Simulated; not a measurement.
# Sc (P6_3/mmc, 2 atoms in the cell): free strain along c against strain, fitted and tested on a withheld row

System: Sc (P6_3/mmc, 2 atoms in the cell), 2 Sc in the cell. From the study “Sc (P6_3/mmc, 2 atoms in the cell) under biaxial strain in the (0001) plane, that of a and b”.

Method: DFT LDA, scalar-relativistic, plane waves, PAW; PAW set soft_1. Settings shared by all rows: cutoff 420 eV, 15×15×8 k-mesh. The PAW files were made for PBE; the program adapts parts of them to the functional of the run, but their partial waves stay those of PBE, an approximation that was not tested in this session. Only the zone centre was solved, so an instability at another wavevector cannot show here.

Stress is positive in compression; energies are extrapolated to zero smearing, and E0 is that at rest; the edges not held and the atoms are relaxed in each cell; all runs use 15×15×8 k points and Methfessel-Paxton smearing of 0.2 eV.

Computed values, one withheld:

```csv
strain (%),free strain along c (%)
-4,2.876
-3,2.032
-2,?
-1,0.607
0,0.000
1,-0.586
2,-1.146
3,-1.678
4,-2.212
```

Q: What free strain along c should the row at strain = -2 % hold? Fit a suitable law to the other rows.

**Law.** A free edge answers a strain in proportion at first, so a cubic holds the ratio and its change. In symbols, y = c0 + c1 x + c2 x² + c3 x³, both in %, with free strain along c in %.

**Fit.** Least squares on 8 rows gives c0 = -0.0099457, c1 = -0.59716, c2 = 0.021183 and c3 = -0.0024216.

```csv
strain (%),computed,fit,computed − fit
-4,2.876,2.8726,0.0034
-3,2.032,2.0376,-0.0056
-1,0.607,0.6108,-0.0038
0,0.000,-0.0099,0.0099
1,-0.586,-0.5883,0.0023
2,-1.146,-1.1389,-0.0071
3,-1.678,-1.6762,-0.0018
4,-2.212,-2.2146,0.0026
```

At zero strain the ratio is −c1 = 0.597, the biaxial relaxation ratio of this plane.

**Prediction.** At strain = -2 % the law predicts 1.2885 %. The computed value is 1.278 %, 0.0105 below the prediction (0.8 % of it). The row lies between fitted rows, so this is an interpolation. The miss is 2 times the rms residual of the fit, 0.0053.

Measured cost of this study's runs, whether or not they are used above (LDA, Sc, 2 atoms, k-mesh 15×15×8, cutoff 420 eV), all on 4 threads of Intel Xeon at 2.50GHz (Skylake/Cascade Lake), shared host:

| run | runs | wall time |
| --- | --- | --- |
| cell relaxation | 11 | 13 to 32 s each |
| DFPT phonons | 9 | 42 to 61 s each |

[Logs are printed without paths, hosts, clocks, repeated set-up lines and the standing remarks that a program may print on its own settings, such as how far it seeks lower states.]

[Hosts, paths, dates, database ids (printed as entryN), source tags and the programs' standing remarks are cut or masked in the printed files.]
